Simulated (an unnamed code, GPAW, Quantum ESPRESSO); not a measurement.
# Monolayer H-WS2: surface electronic structure, part 7 of 7

Wanted: the bands by layer, the work function or ionisation potential, and valence spectra of monolayer H-WS2. Spin–orbit coupling is left out of the bands unless a step names it.

What experiments report for this system:
- Band energy, lower spin-split valence band at K against Fermi level: -1.71 eV (spin-resolved ARPES; single-orientation single layer on Au(111), about 45% coverage; 300 K; Energy relative to Fermi level, set by the Au(111) substrate contact; not intrinsic to the freestanding layer). “Spin structure of K valleys in single-layer WS2 on Au(111)”, 2018, arxiv:1807.11235.
- Band energy, valence band maximum at K against Fermi level: -1.7 eV (nano-ARPES; single layer reference; relative to Fermi level, so depends on doping and substrate; literature references cited alongside). “Unidirectional Rashba Spin Splitting in Single Layer WS2(1-x)Se2x alloy”, 2022, arxiv:2212.03248.
- Band energy, valence band maximum (upper band) at K against Fermi level: -1.28 eV (ARPES; singly-oriented epitaxial single layer on Au(111); 300 K; Relative to Fermi level set by Au(111) substrate; 390 meV energy resolution, Gaussian peak position.). “Larger than 80\,% Valley Polarization of Free Carriers in Singly-Oriented Single Layer WS2 on Au(111)”, 2019, arxiv:1907.10553.

unnamed code, Quantum ESPRESSO 7.5 and GPAW 26.7.0; DFT, PBEsol, plane-wave PAW, default files, scalar-relativistic (the session's first sound run).

So far, gap on the k-mesh (eV): 1.99 in steps 3, 4, 5 and 9.

### Step 10. GPAW with atomic orbitals

This step: DFT, PBEsol, PAW datasets of GPAW, numerical atomic orbitals (LCAO), scalar-relativistic (GPAW 26.7.0).

An atomic-orbital basis pays off in large cells; this run shows what it costs in accuracy.

Input file run.py:

```python
import json
import numpy as np
from ase import Atoms
from ase.parallel import paropen
from gpaw import GPAW, PW, FermiDirac, Mixer, MixerDif, setup_paths

setup_paths.insert(0, '.')
atoms = Atoms(['S', 'W', 'S'],
              cell=[[3.124153, 0.0, -0.0], [-1.562077, 2.705596, 0.0], [-0.0, -0.0, 18.130357]],
              scaled_positions=[[-0.0, -0.0, 0.586399], [0.666667, 0.333333, 0.499633], [-0.0, -0.0, 0.412931]],
              pbc=(True, True, True))
params = dict(mode='lcao',
              xc='PBEsol',
              kpts={'size': (12, 12, 1), 'gamma': True},
              occupations=FermiDirac(0.02),
              nbands=-8,
              maxiter=200,
              txt='gs.txt',
              basis='dzp',
              h=0.2,
              mixer=Mixer(0.05, 8, 80))
atoms.calc = calc = GPAW(**params)
atoms.get_potential_energy()
ef = calc.get_fermi_level()
nk, ns = len(calc.get_ibz_k_points()), calc.get_number_of_spins()
out = dict(free=atoms.get_potential_energy(force_consistent=True), ef=ef, nel=calc.get_number_of_electrons(), cell=atoms.cell[:], frac=atoms.get_scaled_positions(wrap=False),
           eig=[[calc.get_eigenvalues(k, s) for k in range(nk)] for s in range(ns)], forces=atoms.get_forces(apply_constraint=False))
out['v'] = calc.get_electrostatic_potential().mean(axis=(0, 1))
out['site_potential'] = calc.get_atomic_electrostatic_potentials()
dos = calc.dos(shift_fermi_level=False)
e = ef + np.arange(-30, 12, 0.05)
out['e'], out['dos'] = e - ef, dos.raw_dos(e, width=0.12)
kpts = [[0.333333, 0.333333, 0.0], [0.316667, 0.316667, 0.0], [0.3, 0.3, 0.0], [0.283333, 0.283333, 0.0], ..., [0.35, 0.3, 0.0]]  # list cut here
bands = calc.fixed_density(kpts=kpts, symmetry='off', txt='bands.txt')
out['band_e'] = [[bands.get_eigenvalues(k, s) for k in range(len(kpts))] for s in range(ns)]
bands.write('bands.gpw', mode='all')
with paropen('out.json', 'w') as f:
    json.dump(out, f, default=lambda a: a.tolist())
```

Command:

```bash
$ gpaw-setup -f PBEsol S > setup.log
$ gpaw-setup -f PBEsol W > setup.log
$ OMP_NUM_THREADS=1 mpirun -n 8 gpaw python run.py > run.log
```

Numbers of over 12 decimals in the logs are rounded to 6 here.

What it wrote:

```text
__  _  _
 | _ |_)|_||  |
 |__||  | ||/\| - 26.7.0

units:  Angstrom and eV
cores:  8
OpenMP: True

Versions:

Paths:

Git-hashes:

OMP_NUM_THREADS: 1

Environment variables:
  GPAW_CPUPY:          False
  GPAW_DEBUG:          False
  GPAW_MPI_BACKEND:    cgpaw
  GPAW_MPI_OPTIONS:    None
  GPAW_NO_C_EXTENSION: False
  GPAW_NO_GPU_MPI:     False
  GPAW_TRACE:          False
  GPAW_USE_GPUS:       False

Input parameters:
  mode=LCAO(),
  basis={'default': 'dzp'},
  h=0.2,
  kpts=MonkhorstPack(size=(12, 12, 1), gamma=True),
  maxiter=200,
  mixer=Pulay(name='pulay', nmaxold=8, beta=0.05, weight=80, sigma=0.015, g_ss=None),
  nbands=-8,
  occupations=Occupations(name='fermi-dirac', width=0.02, fixmagmom=False),
  xc=XC(name='PBEsol')

       S

            W

       S

Atoms  # Å, Bohr magnetons
|   | symbol |        x |        y |         z |    initial magnetic moments |
|---|--------|----------|----------|-----------|-----------------------------|
| 0 |      S | 0.000000 | 0.000000 | 10.631623 | ( 0.0000,  0.0000,  0.0000) |
| 1 |      W | 1.562078 | 0.901864 |  9.058525 | ( 0.0000,  0.0000,  0.0000) |
| 2 |      S | 0.000000 | 0.000000 |  7.486586 | ( 0.0000,  0.0000,  0.0000) |

Unit cell  # Å
| periodic |         x |         y |         z |   lengths |     angles |
|----------|-----------|-----------|-----------|-----------|------------|
|      yes |  3.124153 |  0.000000 | -0.000000 |  3.124153 |  90.000000 |
|      yes | -1.562077 |  2.705596 |  0.000000 |  3.124153 |  90.000000 |
|      yes | -0.000000 | -0.000000 | 18.130357 | 18.130357 | 120.000007 |

Number of symmetries: 1
Symmetry operations  # r_c * U_cc + t_c -> r_c
|   | kind |            matrix            |
|---|------|------------------------------|
| 0 |  E   |  1, 0, 0,  0, 1, 0,  0, 0, 1 |

BZ-sampling:
  Number of BZ points: 144
  Number of IBZ points: 74

  Monkhorst-Pack size: [12, 12, 1]
  Monkhorst-Pack shift: [0.041667, 0.041667, 0.0]

K-points  # in reciprocal-cell coordinates
|     |                                coordinates |     weight |
|-----|--------------------------------------------|------------|
|   0 | ( -0.00000000,  -0.00000000,   0.00000000) | 0.00694444 |
|   1 | ( -0.00000000,   0.08333333,   0.00000000) | 0.01388889 |
|   2 | ( -0.00000000,   0.16666667,   0.00000000) | 0.01388889 |
|   3 | ( -0.00000000,   0.25000000,   0.00000000) | 0.01388889 |
|   4 | ( -0.00000000,   0.33333333,   0.00000000) | 0.01388889 |
|   5 | ( -0.00000000,   0.41666667,   0.00000000) | 0.01388889 |
[...]
| ... |                                            |            |
[...]
basis functions: 55
Spin-components: 1 (collinear spins)
Bands:           21
Projectors:      16
Spin-degeneracy: 2
Datatype:        <class 'complex'>

  Storage: CPU
  Wave functions: 1_367_520 bytes (170_940 per core)

Parallelization:
  kpt:    8
  domain: 1
  band:   1

Density:
  Valence electrons: 26.0
  Components: 1
  Grid points: [12 12 92]
  Charge: 0.0  # |e|

Potential:
  Grid points: [12 12 92]

species:
  S:
    name:    Sulfur
    Z:       16.0
    valence: 6
    core:    10
    charge:  0.0  # [|e|]
    compensation charges:
      type: gauss
      rc: 0.24  # [Å]
      lmax: 2
    cutoffs:
      filter: 1.77  # [Å]
      core: 1.66  # [Å]
    projectors
    | kind |    occ | energy [eV] | rcut [Å] |
    |------|--------|-------------|----------|
    |   3s |  2.000 |     -17.192 |    0.974 |
    |   3p |  4.000 |      -6.978 |    0.979 |
    |    s |        |      10.020 |    0.974 |
    |    p |        |      20.234 |    0.979 |
    |    d |        |       0.000 |    0.900 |

    LCAO basis set for S:
      Name: dzp
      File: S.dzp.basis.gz
      Number of radial functions: 5
      Number of spherical harmonics: 13
        l=0, rc=5.5156 Bohr: 3s-sz confined orbital
[...]
W:
    name:    Tungsten
    Z:       74.0
    valence: 14
    core:    60
    charge:  0.0  # [|e|]
    compensation charges:
      type: gauss
      rc: 0.40  # [Å]
      lmax: 2
    cutoffs:
      filter: 2.36  # [Å]
      core: 3.02  # [Å]
    projectors
    | kind |    occ | energy [eV] | rcut [Å] |
    |------|--------|-------------|----------|
    |   5s |  2.000 |     -78.864 |    1.344 |
    |   6s |  2.000 |      -5.730 |    1.344 |
    |   5p |  6.000 |     -43.252 |    1.355 |
    |   6p |  0.000 |      -1.338 |    1.355 |
    |   5d |  4.000 |      -4.526 |    1.228 |
    |    d |        |      22.686 |    1.228 |

    LCAO basis set for W:
      Name: dzp
      File: W.dzp.basis.gz
      Number of radial functions: 11
      Number of spherical harmonics: 29
        l=0, rc=3.3438 Bohr: 5s-sz confined orbital
        l=0, rc=8.9844 Bohr: 6s-sz confined orbital
        l=1, rc=4.0156 Bohr: 5p-sz confined orbital
        l=1, rc=12.9219 Bohr: 6p-sz confined orbital
        l=2, rc=7.1562 Bohr: 5d-sz confined orbital
        l=0, rc=2.1562 Bohr: 5s-dz split-valence wave
        l=0, rc=5.3906 Bohr: 6s-dz split-valence wave
        l=1, rc=2.5625 Bohr: 5p-dz split-valence wave
        l=1, rc=7.9844 Bohr: 6p-dz split-valence wave
        l=2, rc=4.1719 Bohr: 5d-dz split-valence wave
        l=1, rc=8.9844 Bohr: p-type Gaussian polarization
      Number of RI-basis functions 0

Reference energy: -460323.169833  # eV

eigensolver:
  <gpaw.new.lcao.eigensolver.LCAOEigensolver object at 0x4efa38e453a0>
density mixing:
  Pulay-Mixer
  Linear mixing parameters: 0.05
  Old densities: 8
  Fourier metric: weight=80, sigma=0.015

occupation numbers:
  Fermi-Dirac:
    width: 0.0200  # eV

FastPoissonSolver using
    Stencil: 8*3+1=25 point O(h^6) finite-difference Laplacian
    FFT axes: [np.int64(0), np.int64(1), np.int64(2)]
    FST axes: []

xc functional:
  name: PBEsol with 2 nearest neighbor stencil
interpolation: tri-quintic # 5. degree polynomial

convergence criteria:
- Maximum [total energy] change in last 3 cyles: 0.0005 eV / valence electron
- Maximum integral of absolute [dens]ity change: 0.0001 electrons / valence electron
- Maximum integral of absolute [eigenst]ate change: 4e-08 eV^2 / valence electron
maximum number of iterations: 200

SCF iterations
|iter     |      energy | eigst |  dens |
|---------|-------------|-------|-------|
|iter:   1|  -22.774193 |      c|       |
|iter:   2|  -22.748991 |      c| -1.28 |
|iter:   3|  -22.629848 |      c| -1.31 |
|iter:   4|  -22.625203 |      c| -1.72 |
|iter:   5|  -22.758587 |      c| -1.99 |
|iter:   6|  -22.635982 |      c| -1.56 |
|iter:   7|  -22.629505 |      c| -2.08 |
|iter:   8|  -22.623622c|      c| -2.23 |
|iter:   9|  -22.623090c|      c| -2.75 |
|iter:  10|  -22.623032c|      c| -3.22 |
|iter:  11|  -22.623022c|      c| -3.65 |
|iter:  12|  -22.623023c|      c| -4.44c|

Converged in 12 steps
Energy contributions relative to reference atoms: (reference = -460323.169833)

Energy contributions:
  Kinetic:          31.300592
  Coulomb:         -31.332438
  Zero:              0.371833
  External:          0.000000
  Xc:              -22.963009
  Entropy:           0.000000
  Spinorbit:         0.000000
  ----------------------------
  Free energy:     -22.623023
  Extrapolated:    -22.623023

dipole moment: (-6.659597, -19.302708, 0.000038)  # |e|*Ang

Fermi level: 0.306
Eigenvalues  # (at kpt = [-0.000, -0.000, 0.000])
| band index |      eig [eV] | occ [0-2] |
|------------|---------------|-----------|
|          0 |       -74.590 |     2.000 |
|        ... |               |           |
|          5 |       -14.239 |     2.000 |
|          6 |        -7.544 |     2.000 |
|          7 |        -3.813 |     2.000 |
|          8 |        -3.813 |     2.000 |
|          9 |        -3.142 |     2.000 |
[...]
|         18 |         6.611 |     0.000 |
|         19 |         8.330 |     0.000 |
|         20 |        10.347 |     0.000 |

Gap: 2.034 eV
Transition (v -> c):
  (s=0, k=52, n=12, [0.33, 0.33, 0.00]) -> (s=0, k=46, n=13, [0.33, -0.17, 0.00])
Direct/indirect transitions are different
Direct gap: 2.094 eV
Transition at: (s=0, k=52, n=12, [0.33, 0.33, 0.00])

Forces  # eV/Ang
|        x |        y |        z |
|----------|----------|----------|
| -0.00087 |  0.00050 |  0.40268 |  # S    0
|  0.00185 | -0.00107 |  0.01367 |  # W    1
| -0.00087 |  0.00050 | -0.45449 |  # S    2

```

This step gave:

* free energy: -22.62 eV
* Fermi energy: 0.3064 eV
* gap on the k-mesh: 2.034 eV
* ionisation potential, upper face: 5.727 eV
* upper vacuum level less the lowest empty level (Kohn–Sham affinity): 3.693 eV
* ionisation potential, lower face: 5.727 eV

A(k,E), total over k along the path and E. Zero: valence-band maximum.

Values in eV⁻¹, 12 rows by 16 columns, each cell a mean:
```
1.09 1.65 1.70 1.16 0.91 2.08 2.97 2.61 1.55 1.14 0.90 1.11 1.50 1.37 1.33 1.07
0.68 1.00 0.92 1.24 2.05 1.76 0.99 1.33 2.00 1.78 1.69 1.09 0.60 0.71 0.94 0.67
0.56 0.22 0.45 0.77 0.46 0.21 0.17 0.18 0.27 0.35 0.22 0.13 0.11 0.11 0.18 0.57
0.17 0.11 0.11 0.13 0.14 0.15 0.16 0.15 0.14 0.12 0.10 0.09 0.09 0.09 0.11 0.17
0.87 0.49 0.20 0.20 0.42 0.82 0.92 0.88 0.61 0.21 0.13 0.14 0.18 0.31 0.67 0.88
0.20 0.63 1.02 1.34 1.38 0.92 0.68 0.76 0.98 1.06 0.85 1.28 1.52 0.89 0.45 0.19
0.29 0.71 1.01 1.05 0.88 1.46 1.99 1.76 1.45 1.75 2.03 1.35 0.96 1.14 0.48 0.28
0.98 0.60 0.84 0.90 1.64 2.02 2.17 2.12 1.68 1.29 0.84 0.72 0.76 1.02 1.15 0.99
1.45 1.77 1.24 1.30 1.36 1.16 0.68 0.91 1.34 0.77 0.71 0.97 0.99 1.01 1.55 1.50
1.44 1.27 1.52 1.52 0.86 0.20 0.12 0.14 0.51 1.35 1.47 1.04 0.97 1.01 1.09 1.38
0.95 0.81 1.06 0.98 0.35 0.11 0.08 0.09 0.18 0.59 0.80 1.08 1.08 0.97 0.60 0.93
1.36 1.33 0.80 0.44 0.78 0.72 0.41 0.56 0.84 0.70 0.85 0.70 0.44 0.72 1.51 1.39
```
Columns: k along the path (Å⁻¹) from 0 to 3.17; rows upwards: E (eV) from -6.47 to 3.85.

Peaks of A(k,E) at the labelled points: for each region the eleven nearest the zero at most, each over 6 % of that point's highest, and the highest may be left out; weight and spread sum the levels within three half widths or 0.3 eV, so near peaks share levels. Peaks of the spectral function, the first 40 of 61 rows:

| point | weight on | E (eV) | A (1/eV) | weight near the peak | rms spread of levels (eV) |
| --- | --- | --- | --- | --- | --- |
| K | total | -6.05 | 1.891 | 2 | 0.244 |
| K | total | -5.57 | 1.948 | 2 | 0.244 |
| K | total | -4.69 | 1.871 | 1 | 0 |
| K | total | -3.97 | 1.952 | 2 | 0.285 |
| K | total | -3.41 | 1.905 | 2 | 0.285 |
| K | total | -2.45 | 1.728 | 1 | 0 |
| K | total | 0.01 | 1.643 | 1 | 0 |
| K | total | 2.09 | 1.672 | 1 | 0 |
| K | total | 3.37 | 1.736 | 1 | 0 |
| K | top | -6.05 | 0.508 | 0.58 | 0.243 |
| K | top | -5.57 | 0.607 | 0.58 | 0.243 |
| K | top | -4.69 | 0.549 | 0.291 | 0 |
| K | top | -3.95 | 0.585 | 0.696 | 0.281 |
| K | top | -3.39 | 0.739 | 0.696 | 0.281 |
| K | top | -2.47 | 0.56 | 0.324 | 0 |
| K | top | 0.01 | 0.236 | 0.14 | 0 |
| K | top | 2.11 | 0.111 | 0.057 | 0 |
| K | top | 3.37 | 0.514 | 0.31 | 0 |
| K | middle | -6.05 | 0.415 | 0.351 | 0.23 |
| K | middle | -5.59 | 0.273 | 0.351 | 0.23 |
| K | middle | -4.69 | 0.439 | 0.236 | 0 |
| K | middle | -3.97 | 0.607 | 0.386 | 0.167 |
| K | middle | -2.45 | 0.362 | 0.21 | 0 |
| K | middle | 0.01 | 1.058 | 0.653 | 0 |
| K | middle | 2.09 | 1.158 | 0.708 | 0 |
| K | middle | 3.37 | 0.566 | 0.305 | 0 |
| Γ | total | -2.89 | 3.4 | 2 | 0 |
| Γ | total | -2.21 | 2.121 | 1 | 0 |
| Γ | total | -1.53 | 3.42 | 2 | 0 |
| Γ | total | -0.13 | 1.712 | 1 | 0 |
| Γ | total | 3.25 | 6.291 | 4 | 0.023 |
| Γ | top | -2.89 | 0.497 | 0.272 | 0 |
| Γ | top | -2.21 | 0.625 | 0.33 | 0 |
| Γ | top | -1.53 | 0.794 | 0.46 | 0 |
| Γ | top | -0.13 | 0.421 | 0.246 | 0 |
| Γ | top | 3.23 | 2.056 | 1.308 | 0.023 |
| Γ | middle | -2.89 | 1.842 | 1.13 | 0 |
| Γ | middle | -2.25 | 0.434 | 0.128 | 0 |
| Γ | middle | -1.53 | 1.018 | 0.598 | 0 |
| Γ | middle | -0.13 | 0.471 | 0.272 | 0 |

From the valence-band maximum. Table of planar mean, electrostatic potential by z:

| z (Å) | planar mean, electrostatic potential (eV) |
| --- | --- |
| 0 | 5.73 |
| 1 | 5.73 |
| 2 | 5.73 |
| 3 | 5.73 |
| 4 | 5.73 |
| 5 | 5.72 |
| 6 | 5.32 |
| 7 | -4.90 |
| 8 | -7.91 |
| 9 | -24.1 |
| 10 | -6.77 |
| 11 | -8.86 |
| 12 | 5.10 |
| 13 | 5.72 |
| 14 | 5.73 |
| 15 | 5.73 |
| 16 | 5.73 |
| 17 | 5.73 |
| 18 | 5.73 |

The DOS has structure finer than the step of the table below, so its rows give means over 0.5 eV, whole bins alone (the curve runs from -16.3 to 7.93 eV). Peaks (eV: height): -12.47: 4.34, -5.87: 3.26, -4.47: 4.99, -3.57: 4.41, -1.97: 4.32, 3.03: 4.85, 3.53: 5.09.

Table of DOS by E, zero at the valence-band maximum; means over each step:

E (eV), DOS (states/eV/cell) and a bar:
```
    -16.0       0.00 
    -15.5       0.00 
    -15.0       0.23 ##
    -14.5       0.44 ###
    -14.0       0.50 ####
    -13.5       0.82 ######
    -13.0       2.45 ###################
    -12.5       3.44 ###########################
    -12.0       0.11 #
    -11.5       0.00 
    -11.0       0.00 
    -10.5       0.00 
    -10.0       0.00 
     -9.5       0.00 
     -9.0       0.00 
     -8.5       0.00 
     -8.0       0.00 
     -7.5       0.00 
     -7.0       0.07 #
     -6.5       1.11 #########
     -6.0       2.45 ###################
     -5.5       1.89 ###############
     -5.0       0.96 #######
     -4.5       3.56 ############################
     -4.0       1.27 ##########
     -3.5       3.34 ##########################
     -3.0       1.63 #############
     -2.5       1.90 ###############
     -2.0       3.50 ###########################
     -1.5       2.07 ################
     -1.0       2.22 #################
     -0.5       1.66 #############
      0.0       0.37 ###
      0.5       0.00 
      1.0       0.00 
      1.5       0.00 
      2.0       0.76 ######
      2.5       2.47 ###################
      3.0       3.84 ##############################
      3.5       3.17 #########################
      4.0       1.79 ##############
      4.5       1.42 ###########
      5.0       1.72 #############
      5.5       0.75 ######
      6.0       0.81 ######
      6.5       0.58 #####
      7.0       0.88 #######
      7.5       1.16 #########
```

Levels are drawn here with a half width of 0.2 eV, so heights of A(k,E) don't compare between steps with other widths.

### Step 11. Cross-check between programs

Each program ran the same cell and functional with its own potentials and basis. Levels are from each run's zero of energy. The LCAO run uses a double-zeta polarised basis, which isn't converged: its levels can miss those of plane waves by tenths of an eV or more, filled ones included.

| quantity | unnamed code | QE | GPAW | GPAW LCAO |
| --- | --- | --- | --- | --- |
| ionisation potential, upper face (eV) | 5.71 | 5.71 | 5.72 | 5.73 |
| level at K (eV) | -2.46 | -2.46 | -2.45 | -2.46 |
| level at K (eV) | 0.00 | 0.00 | 0.00 | 0.00 |
| level at K (eV) | 2.03 | 2.03 | 2.03 | 2.09 |
| level at K (eV) | 3.25 | 3.25 | 3.26 | 3.37 |
| level at Γ (eV) | -2.82 | -2.83 | -2.82 | -2.89 |
| level at Γ (eV) | -2.26 | -2.27 | -2.26 | -2.22 |
| level at Γ (eV) | -1.52 | -1.52 | -1.51 | -1.53 |
| level at Γ (eV) | -0.21 | -0.21 | -0.21 | -0.13 |
| level at M (eV) | -2.23 | -2.24 | -2.23 | -2.23 |
| level at M (eV) | -1.13 | -1.13 | -1.13 | -1.15 |
| level at M (eV) | -0.98 | -0.98 | -0.98 | -0.99 |
| level at M (eV) | 3.10 | 3.10 | 3.10 | 3.08 |

### Step 12. Outcome

* ionisation potential: 5.71 eV
* electron affinity (Kohn–Sham): 3.72 eV

In words: The valence top of monolayer H-WS2 lies 5.71 eV below the vacuum and the lowest empty level 3.72 eV. The gap on the path is indirect, from K to a point between K and Γ. The scalar-relativistic gap is 0.87 eV wider than in the crystal as given, the usual direction, since the bands that disperse along the stacking narrow in few sheets; relaxation of the sheet may add to it. At 21.2 eV the valence spectrum has its highest listed peaks within 10.8 eV at 0.8 eV (W 5d), 2.1 eV (W 5d), 3.5 eV (W 5d), 4.4 eV (W 5d) and 5.7 eV (W 5d). At 1486.7 eV the valence spectrum has its highest listed peaks within 13 eV at 0.8 eV (W 5d), 2.1 eV (W 5d), 3.5 eV (W 5d), 4.4 eV (W 5d) and 12.6 eV (S 3s). The shell named is the one with most of the intensity, cross sections included, not always the one with most states there. The plane-wave programs agree on the ionisation potential, upper face to 0.01 eV. Over the 12 levels in this table, those of QE differ from the unnamed code's by 0.004 eV on average and 0.009 eV at most, matching each to the nearest level within 0.3 eV. Over the 12 levels in this table, those of GPAW differ from the unnamed code's by 0.004 eV on average and 0.012 eV at most, matching each to the nearest level within 0.3 eV. Over the 12 levels in this table, those of GPAW LCAO differ from the unnamed code's by 0.038 eV on average and 0.116 eV at most, matching each to the nearest level within 0.3 eV. No difference from the measured values is worked out, since they weren't matched one to one with these outputs. Spin–orbit coupling is left out, which matters for the heavy atoms here. The affinity uses the Kohn–Sham gap, which is too small, so the true affinity is lower and the true ionisation potential usually higher.

[Logs are printed without paths, hosts, clocks, repeated set-up lines and the standing remarks that a program may print on its own settings, such as how far it seeks lower states.]

[Hosts, paths, dates, database ids (printed as entryN), source tags and the programs' standing remarks are cut or masked in the printed files.]

[Maps of the electrostatic potential energy from the unnamed code leave out the sawtooth potential of an applied field or a dipole correction, so their vacuum need not be flat; work functions include it.]
